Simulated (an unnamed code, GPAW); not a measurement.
**Accuracy in the optics of SnSeS (model structure)**

Settings are changed, step by step, from a base run on SnSeS (model structure). The cell was made here by substitution or stacking, whether or not such a phase is known. The cell is first relaxed with the unnamed code.

Method: DFT, RPBE, plane-wave PAW (GPAW data sets), scalar-relativistic, RPA, optical limit, in GPAW 26.7.0.

## (1) The starting structure

The cell holds 3 atoms: 1 Sn, 1 Se and 1 S. Cell: a = 3.317 Å, b = 3.317 Å, c = 29.354 Å, α = 90.0°, β = 90.0°, γ = 120.0°. All Ti replaced by Sn in a single layer of TiSeS. Vacuum lies along c. The height across the vacuum is the one that the program set for its solve, not the one typed.

## (2) Relaxation

The structure was built or cut out here, so it is relaxed before any spectrum is computed.

This step: DFT, RPBE, plane-wave PAW, default files, scalar-relativistic, relaxation (unnamed code).

Contents of input.yaml:

```yaml
crystal:
  lattice:
    - [3.3170257316, 2.9e-09, 0.0]
    - [-1.6585128683, 2.8726285471, 0.0]
    - [0.0, 0.0, 18.92030911]
  atoms:
    - { symbol: Sn, position: [0.0, 0.0, 0.49346447] }
    - { symbol: Se, position: [0.6666666667, 0.3333333333, 0.57338539] }
    - { symbol: S, position: [0.3333333333, 0.6666666667, 0.42661461] }
  periodic: [true, true, false]
kpoints:
  mp_grid: { grid: [8, 8, 1] }
scf:
  occupations: { method: fermi_dirac, width: 0.05 }
hamiltonian:
  xc: rpbe
output:
  forces: true
  stress: true
relax:
  f_tol: 0.02
  max_steps: 50
  cell: {}
```

On the command line:

```bash
> dft run input.yaml --threads 1 --pin off --max-ram 4096MiB --backend cpu --events-out ev --progress --plain --runs-dir out
```

Numbers of over 12 decimals in the logs are rounded to 6 here.

Log:

```text
[...]
F+E_penalty+E_count = -12414.55306549 eV   max|allowed force component| = 1.336e-3 eV/Å   (the final SCF, on the basis selected at the relaxed cell)
  cell:  # Å, volume = 371.8353 Å³
    - [3.824522, 3.3360543930162142e-9, 0]
    - [-1.912261, 3.312133, 0]
    - [0, 0, 29.353897]
  atoms:
    - { symbol: Sn, position: [-1.9202399361160467e-19, 5.246193089846468e-19, 0.319082] }
    - { symbol: Se, position: [0.666667, 0.333333, 0.374199] }
    - { symbol: S, position: [0.333333, 0.666667, 0.269344] }
[key lines of the parts left out:]
SCF converged after 8 iterations
Free energy (F): -12414.553065 eV
Fermi energy:    -5.706834 eV
P = ½ c Tr σ = 0.0295 N/m
```

Elapsed: 52 s, on 1 thread of Arm Neoverse V2, shared host; peak memory 0.49 GiB.

With the open boundary the program solves in a cell lengthened to 29.4 Å along the normal; volumes below are of that cell.

Relaxation path:

```
step  energy less that of the first step (eV)  largest force component (eV/Å)  volume (Å³)
   1                                   0.0000                          6.6074       279.70
   2                                  -1.9690                          1.9993       290.95
   3                                  -2.7992                          0.8727       319.98
   4                                  -3.1583                          0.2371       349.78
   5                                  -3.2130                          0.0523       365.88
   6                                  -3.2151                          0.0332       370.15
   7                                  -3.2152                          0.0057       370.24
  8*                                  -3.2296                          0.0119       370.24
   9                                  -3.2299                          0.0014       371.84
 10*                                  -3.2300                          0.0013       371.84
```

Relaxation steps marked * repeat the geometry before them on a plane-wave basis chosen anew for their cell, so energy and pressure can jump there.

Forces are held to the 6 operations that the run works with; a distortion that breaks them can't arise in this run.

```csv
cell as run,before,after,change
a (Å),3.317,3.825,+15.3 %
b (Å),3.317,3.825,+15.3 %
```

The atoms that moved most (Å, along periodic axes as changes of fractional coordinates times the final cell, across vacuum about the mean position):

| atom | dx | dy | dz | length |
| --- | --- | --- | --- | --- |
| S3 | 0.000 | 0.000 | -0.165 | 0.165 |
| Se2 | 0.000 | 0.000 | 0.136 | 0.136 |
| Sn1 | 0.000 | 0.000 | 0.030 | 0.030 |

Final coordinates:

```xyz
3
Lattice="3.8245 0.0000 0.0000 -1.9123 3.3121 0.0000 0.0000 0.0000 29.3539" Properties=species:S:1:pos:R:3
Sn    0.0000    0.0000    9.3663
Se    1.9123    1.1040   10.9842
S     0.0000    2.2081    7.9063
```

The relaxation ends with a largest force component of 0.0013 eV/Å.

## (3) Ground state

The self-consistent density comes first; it also tells whether there is a gap, which decides the occupations and the need for a Drude term.

This step: DFT, RPBE, plane-wave PAW (GPAW data sets), scalar-relativistic, ground state (GPAW 26.7.0).

The cell differs from the one that the last finished run ended in (c 29.354 → 18.920 Å).

Contents of gs.py:

```python
from ase import Atoms
from ase.dft.bandgap import bandgap
from gpaw import GPAW, PW, FermiDirac

atoms = Atoms(['Sn', 'Se', 'S'],
              cell=[[3.824521611697, 0.000000003295, 0.000000000000],
                    [-1.912260808703, 3.312132871405, 0.000000000000],
                    [0.000000000000, 0.000000000000, 18.920309110000]],
              scaled_positions=[[1.000000000000, 0.000000000000, 0.495827879800],
                                [0.666666666667, 0.333333333333, 0.581338697500],
                                [0.333333333333, 0.666666666667, 0.418661302500]],
              pbc=[True, True, False])
atoms.calc = GPAW(mode=PW(500), xc='RPBE', kpts={'size': (7, 7, 1), 'gamma': True},
                  occupations=FermiDirac(0.05), maxiter=150, txt='gs.txt')
print('energy (eV)', atoms.get_potential_energy())
print('Fermi level (eV)', atoms.calc.get_fermi_level())
print('valence electrons', atoms.calc.get_number_of_electrons())
print('gap (eV)', bandgap(atoms.calc, output=None)[0])
print('direct gap (eV)', bandgap(atoms.calc, direct=True, output=None)[0])
atoms.calc.write('gs.gpw')
```

On the command line:

```bash
> OMP_NUM_THREADS=1 python gs.py
```

Log:

```text
__  _  _
 | _ |_)|_||  |
 |__||  | ||/\| - 26.7.0

Versions:
  Python: 3.12.14
  ASE:    3.29.0
  Numpy:  2.5.5
  Scipy:  1.18.1
  Libxc:  7.0.0

Input parameters:
  mode=PW(ecut=500.0),
  kpts=MonkhorstPack(size=(7, 7, 1), gamma=True),
  maxiter=150,
  occupations=Occupations(name='fermi-dirac', width=0.05, fixmagmom=False),
  xc=XC(name='RPBE')

Diagonalizing LCAO Hamiltonian
Converting LCAO to pw mode

[...]
|         15 |         1.955 |     0.000 |
|         16 |         1.955 |     0.000 |

Gap: 1.142 eV
Transition (v -> c):
  (s=0, k=0, n=12, [0.00, 0.00, 0.00]) -> (s=0, k=5, n=13, [0.43, 0.00, 0.00])
Direct/indirect transitions are different
Direct gap: 1.480 eV
Transition at: (s=0, k=5, n=12, [0.43, 0.00, 0.00])
vacuum-level: 3.397  # V

--- standard output ---
energy (eV) -11.800927
Fermi level (eV) -2.279254
valence electrons 26.0
gap (eV) 1.141848
direct gap (eV) 1.480480
[key lines of the parts left out:]
Converged in 11 steps
Free energy:     -11.800929
dipole moment: (-5.854966, -11.269924, 0.033119)  # |e|*Ang
```

This step gave:

* energy: -11.80 eV
* Fermi energy: -2.279 eV
* gap on the k-mesh: 1.142 eV
* direct gap on the mesh: 1.480 eV
* electrons: 26

There is a gap, 1.14 eV on this mesh (points off the mesh can give less), so no carriers' term is needed.

## (4) Bands for the response

At the fixed density, many empty bands are solved on the mesh of the response, since the spectrum sums over them.

This step: DFT, RPBE, plane-wave PAW (GPAW data sets), scalar-relativistic, bands at fixed density (GPAW 26.7.0).

Contents of nscf.py:

```python
from ase.dft.bandgap import bandgap
from gpaw import GPAW, FermiDirac

calc = GPAW('gs.gpw').fixed_density(kpts={'size': (24, 24, 1), 'gamma': True}, nbands=58, convergence={'bands': 52},
                                    occupations=FermiDirac(0.001), txt='nscf.txt')
print('gap (eV)', bandgap(calc, output=None)[0])
print('direct gap (eV)', bandgap(calc, direct=True, output=None)[0])
print('top band over the Fermi level (eV)', min(calc.get_eigenvalues(kpt=k)[51] for k in range(len(calc.get_ibz_k_points()))) - calc.get_fermi_level())
calc.write('full.gpw', mode='all')
```

On the command line:

```bash
> OMP_NUM_THREADS=1 python nscf.py
```

Log:

```text
Diagonalizing LCAO Hamiltonian
Converting LCAO to pw mode
convergence criteria:
- Maximum integral of absolute [eigenst]ate change: 4e-08 eV^2 / valence electron
maximum number of iterations: 150

SCF iterations
|iter     |      energy | eigst |  dens |
|iter:   1||             | +3.60 |       |
|iter:   2||             | +2.18 |       |
|iter:   3||             | +1.28 |       |
[...]
|iter:  14||             | -6.93 |       |
|iter:  15||             | -7.33 |       |
|iter:  16||             | -7.67c|       |
SCF steps: 16
  __  _  _
 | _ |_)|_||  |
 |__||  | ||/\| - 26.7.0

Versions:
  Python: 3.12.14
  ASE:    3.29.0
  Numpy:  2.5.5
  Scipy:  1.18.1
  Libxc:  7.0.0

Input parameters:
  mode=PW(ecut=500.0),
  convergence={'bands': 52},
  gpts=array([20, 20, 98]),
  kpts=MonkhorstPack(size=(24, 24, 1), gamma=True),
  maxiter=150,
  nbands=58,
  occupations=Occupations(name='fermi-dirac', width=0.001, fixmagmom=False),
  parallel={},
  xc=XC(name='RPBE')

--- standard output ---
gap (eV) 1.049004
direct gap (eV) 1.409530
top band over the Fermi level (eV) 18.185652
```

Read-outs, printed or worked out from the files:

```
gap on the k-mesh      : 1.049 eV
direct gap on the mesh : 1.410 eV
```

## (5) Dielectric function, RPA

Local fields let the induced charge screen the field inside the cell, which as a rule lowers ε, most along directions where the density is uneven.

This step: DFT, RPBE, plane-wave PAW (GPAW data sets), scalar-relativistic, RPA, optical limit (GPAW 26.7.0).

Contents of df.py:

```python
from gpaw.response.df import DielectricFunction

df = DielectricFunction('full.gpw', frequencies={'type': 'nonlinear', 'domega0': 0.03, 'omega2': 8},
                        ecut=80,
                        eta=0.05,
                        nbands=52,
                        truncation='2D',
                        txt='df.txt')
for direction in ['x', 'z']:
    df.get_polarizability(xc='RPA', direction=direction, filename=f'df_{direction}.csv')
```

On the command line:

```bash
> OMP_NUM_THREADS=1 python df.py
```

Log:

```text
Using integrator: PointIntegrator
NonLinearFrequencyDescriptor(from 0.000 to 41.402 eV, 440 points)
Nonperiodic BCs:  [False False  True]
Using integrator: PointIntegrator
NonLinearFrequencyDescriptor(from 0.000 to 41.402 eV, 440 points)
Nonperiodic BCs:  [False False  True]

Calculating chi0 body with:
    Ground state adapter containing:
    Number of spins: 1
    Number of kpoints: 576
    Number of irreducible kpoints: 61
    Number of completely occupied states: 13
    Number of partially occupied states: 13

    Linear response parametrization:
    q_c: [0.0, 0.0, 0.0]
[...]
Calculating chi0 optical extensions with:
    Ground state adapter containing:
    Number of spins: 1
    Number of kpoints: 576
    Number of irreducible kpoints: 61
    Number of completely occupied states: 13
    Number of partially occupied states: 13

    Linear response parametrization:
    Number of frequency points: 440
    Planewave cutoff: 80.0
    Number of bands: 52
    Number of planewaves: 381
    Broadening (eta): 0.05
Integrating chi0 head and wings.

Symmetries of q_c:
    Direct symmetries (Uq -> q): 6
    Indirect symmetries (TUq -> q): 6
In total 12 allowed symmetries.

61 groups of equivalent kpoints. 89.409722% reduction.

Integral kind: spectral function wings
```

Numbers from this step:

| Item | Value |
| --- | --- |
| static polarisability along x | 3.717 Å |

The absorbance of the free sheet, E ∥ x has structure finer than the step of the table below, so its rows give means over 0.5 eV, whole bins alone (the curve runs from 0 to 18.2 eV). Peaks (eV: height): 3.59: 15.1, 3.98: 13.2, 4.84: 20.7, 5.17: 15.2, 5.77: 12.9, 6.66: 19.9, 8.70: 9.97.

Sum at mesh points, not converged in k; values under the direct gap are tails of Lorentzian lines. Table of absorbance of the free sheet, E ∥ x by photon energy; means over each step:

| photon energy (eV) | absorbance of the free sheet, E ∥ x (%) |
| --- | --- |
| 0.5 | 0.00576 |
| 1.0 | 0.0343 |
| 1.5 | 0.614 |
| 2.0 | 1.80 |
| 2.5 | 2.97 |
| 3.0 | 3.60 |
| 3.5 | 11.2 |
| 4.0 | 10.9 |
| 4.5 | 12.7 |
| 5.0 | 15.5 |
| 5.5 | 11.4 |
| 6.0 | 12.0 |
| 6.5 | 15.1 |
| 7.0 | 11.1 |
| 7.5 | 6.36 |
| 8.0 | 4.37 |
| 8.5 | 7.00 |
| 9.0 | 9.00 |
| 9.5 | 6.76 |
| 10.0 | 5.96 |
| 10.5 | 4.62 |
| 11.0 | 4.55 |
| 11.5 | 4.50 |
| 12.0 | 4.23 |
| 12.5 | 3.99 |
| 13.0 | 3.46 |
| 13.5 | 3.24 |
| 14.0 | 3.54 |
| 14.5 | 3.46 |
| 15.0 | 3.31 |
| 15.5 | 3.17 |
| 16.0 | 2.63 |
| 16.5 | 2.22 |
| 17.0 | 1.93 |
| 17.5 | 1.94 |

## (6) Local-field cutoff, 100 eV

The size of the dielectric matrix is changed.

Contents of df.py:

```python
from gpaw.response.df import DielectricFunction

df = DielectricFunction('full.gpw', frequencies={'type': 'nonlinear', 'domega0': 0.03, 'omega2': 8},
                        ecut=100,
                        eta=0.05,
                        nbands=52,
                        truncation='2D',
                        txt='df.txt')
for direction in ['z']:
    df.get_polarizability(xc='RPA', direction=direction, filename=f'df_{direction}.csv')
```

On the command line:

```bash
> OMP_NUM_THREADS=1 python df.py
```

Log:

```text
Using integrator: PointIntegrator
NonLinearFrequencyDescriptor(from 0.000 to 41.402 eV, 440 points)
Nonperiodic BCs:  [False False  True]
Using integrator: PointIntegrator
NonLinearFrequencyDescriptor(from 0.000 to 41.402 eV, 440 points)
Nonperiodic BCs:  [False False  True]

Calculating chi0 body with:
    Ground state adapter containing:
    Number of spins: 1
    Number of kpoints: 576
    Number of irreducible kpoints: 61
    Number of completely occupied states: 13
    Number of partially occupied states: 13

    Linear response parametrization:
    q_c: [0.0, 0.0, 0.0]
[...]
Calculating chi0 optical extensions with:
    Ground state adapter containing:
    Number of spins: 1
    Number of kpoints: 576
    Number of irreducible kpoints: 61
    Number of completely occupied states: 13
    Number of partially occupied states: 13

    Linear response parametrization:
    Number of frequency points: 440
    Planewave cutoff: 100.0
    Number of bands: 52
    Number of planewaves: 553
    Broadening (eta): 0.05
Integrating chi0 head and wings.

Symmetries of q_c:
    Direct symmetries (Uq -> q): 6
    Indirect symmetries (TUq -> q): 6
In total 12 allowed symmetries.

61 groups of equivalent kpoints. 89.409722% reduction.

Integral kind: spectral function wings
```

The runs together. The Im polarisability per area by photon energy; read off at these points:

| photon energy (eV) | base run (Å) | local-field cutoff, 100 eV (Å) |
| --- | --- | --- |
| 0.50 | 9.9e-5 | 9.9e-5 |
| 1.00 | 2.1e-4 | 2.1e-4 |
| 1.50 | 3.5e-4 | 3.5e-4 |
| 2.00 | 5.6e-4 | 5.6e-4 |
| 2.50 | 0.00148 | 0.00147 |
| 3.00 | 0.00979 | 0.00962 |
| 3.50 | 0.00802 | 0.00804 |
| 4.00 | 0.00838 | 0.00839 |
| 4.50 | 0.00618 | 0.00621 |
| 5.00 | 0.0141 | 0.0139 |
| 5.50 | 0.0332 | 0.0331 |
| 6.00 | 0.0267 | 0.0268 |
| 6.50 | 0.0284 | 0.0290 |
| 7.00 | 0.0530 | 0.0528 |
| 7.50 | 0.0730 | 0.0727 |
| 8.00 | 0.106 | 0.106 |
| 8.50 | 0.140 | 0.139 |
| 9.00 | 0.172 | 0.171 |
| 9.42 | 0.233 | 0.233 |
| 9.50 | 0.211 | 0.212 |
| 10.00 | 0.115 | 0.115 |
| 10.50 | 0.128 | 0.128 |
| 11.00 | 0.126 | 0.126 |
| 11.50 | 0.127 | 0.128 |
| 12.00 | 0.169 | 0.169 |
| 12.50 | 0.191 | 0.191 |
| 13.00 | 0.198 | 0.198 |
| 13.50 | 0.322 | 0.322 |
| 14.00 | 0.447 | 0.447 |
| 14.50 | 0.338 | 0.339 |
| 15.00 | 0.347 | 0.346 |
| 15.50 | 0.464 | 0.463 |
| 16.00 | 0.531 | 0.531 |
| 16.50 | 0.701 | 0.702 |
| 17.00 | 0.934 | 0.933 |
| 17.50 | 1.12 | 1.11 |
| 18.00 | 1.30 | 1.29 |

## (7) Scissors of 1.5 eV

A scissors shift moves all empty bands up rigidly, as a cheap stand-in for the quasiparticle correction.

Contents of df.py:

```python
from gpaw.response.df import DielectricFunction

df = DielectricFunction('full.gpw', frequencies={'type': 'nonlinear', 'domega0': 0.03, 'omega2': 8},
                        ecut=80,
                        eta=0.05,
                        nbands=52,
                        truncation='2D',
                        eshift=1.5,
                        txt='df.txt')
for direction in ['x']:
    df.get_polarizability(xc='RPA', direction=direction, filename=f'df_{direction}.csv')
```

On the command line:

```bash
> OMP_NUM_THREADS=1 python df.py
```

Log:

```text
Using integrator: PointIntegrator
NonLinearFrequencyDescriptor(from 0.000 to 41.402 eV, 440 points)
Nonperiodic BCs:  [False False  True]
Using integrator: PointIntegrator
NonLinearFrequencyDescriptor(from 0.000 to 41.402 eV, 440 points)
Nonperiodic BCs:  [False False  True]

Calculating chi0 body with:
    Ground state adapter containing:
    Number of spins: 1
    Number of kpoints: 576
    Number of irreducible kpoints: 61
    Number of completely occupied states: 13
    Number of partially occupied states: 13

    Linear response parametrization:
    q_c: [0.0, 0.0, 0.0]
[...]
Calculating chi0 optical extensions with:
    Ground state adapter containing:
    Number of spins: 1
    Number of kpoints: 576
    Number of irreducible kpoints: 61
    Number of completely occupied states: 13
    Number of partially occupied states: 13

    Linear response parametrization:
    Number of frequency points: 440
    Planewave cutoff: 80.0
    Number of bands: 52
    Number of planewaves: 381
    Broadening (eta): 0.05
Integrating chi0 head and wings.

Symmetries of q_c:
    Direct symmetries (Uq -> q): 6
    Indirect symmetries (TUq -> q): 6
In total 12 allowed symmetries.

61 groups of equivalent kpoints. 89.409722% reduction.

Integral kind: spectral function wings
```

Numbers from this step:

| Item | Value |
| --- | --- |
| static polarisability along x | 2.782 Å |

The absorbance of the free sheet has structure finer than the step of the table below, so its rows give means over 0.5 eV, whole bins alone (the curve runs from 0 to 18.2 eV). Peaks (eV: height): base run 3.59: 15.1, 3.98: 13.2, 4.84: 20.7, 5.17: 15.2, 5.77: 12.9, 6.66: 19.9, 8.70: 9.97; scissors of 1.5 eV 5.12: 20.0, 5.47: 17.0, 6.33: 25.6, 8.15: 22.9, 10.45: 11.4.

The runs together. The absorbance of the free sheet by photon energy; means over each step:

```csv
photon energy (eV),base run (%),scissors of 1.5 eV (%)
0.5,0.00576,0.00155
1.0,0.0343,0.00628
1.5,0.614,0.0161
2.0,1.80,0.0364
2.5,2.97,0.0977
3.0,3.60,1.20
3.5,11.2,3.14
4.0,10.9,4.68
4.5,12.7,5.35
5.0,15.5,15.2
5.5,11.4,14.5
6.0,12.0,16.4
6.5,15.1,19.3
7.0,11.1,14.3
7.5,6.36,14.8
8.0,4.37,18.1
8.5,7.00,13.5
9.0,9.00,7.71
9.5,6.76,5.23
10.0,5.96,8.19
10.5,4.62,10.5
11.0,4.55,7.85
11.5,4.50,6.89
12.0,4.23,5.33
12.5,3.99,5.22
13.0,3.46,5.13
13.5,3.24,4.82
14.0,3.54,4.53
14.5,3.46,3.92
15.0,3.31,3.66
15.5,3.17,4.01
16.0,2.63,3.90
16.5,2.22,3.73
17.0,1.93,3.58
17.5,1.94,2.96
```

The static polarisability goes from 3.72 to 2.78 Å.

[end of part 1 of 2]

[Machine, clock and banner lines and Python warnings are left out of the logs.]

[Logs are printed without paths, hosts, clocks, repeated set-up lines and the standing remarks that a program may print on its own settings, such as how far it seeks lower states.]

[Hosts, paths, dates, database ids (printed as entryN), source tags and the programs' standing remarks are cut or masked in the printed files.]
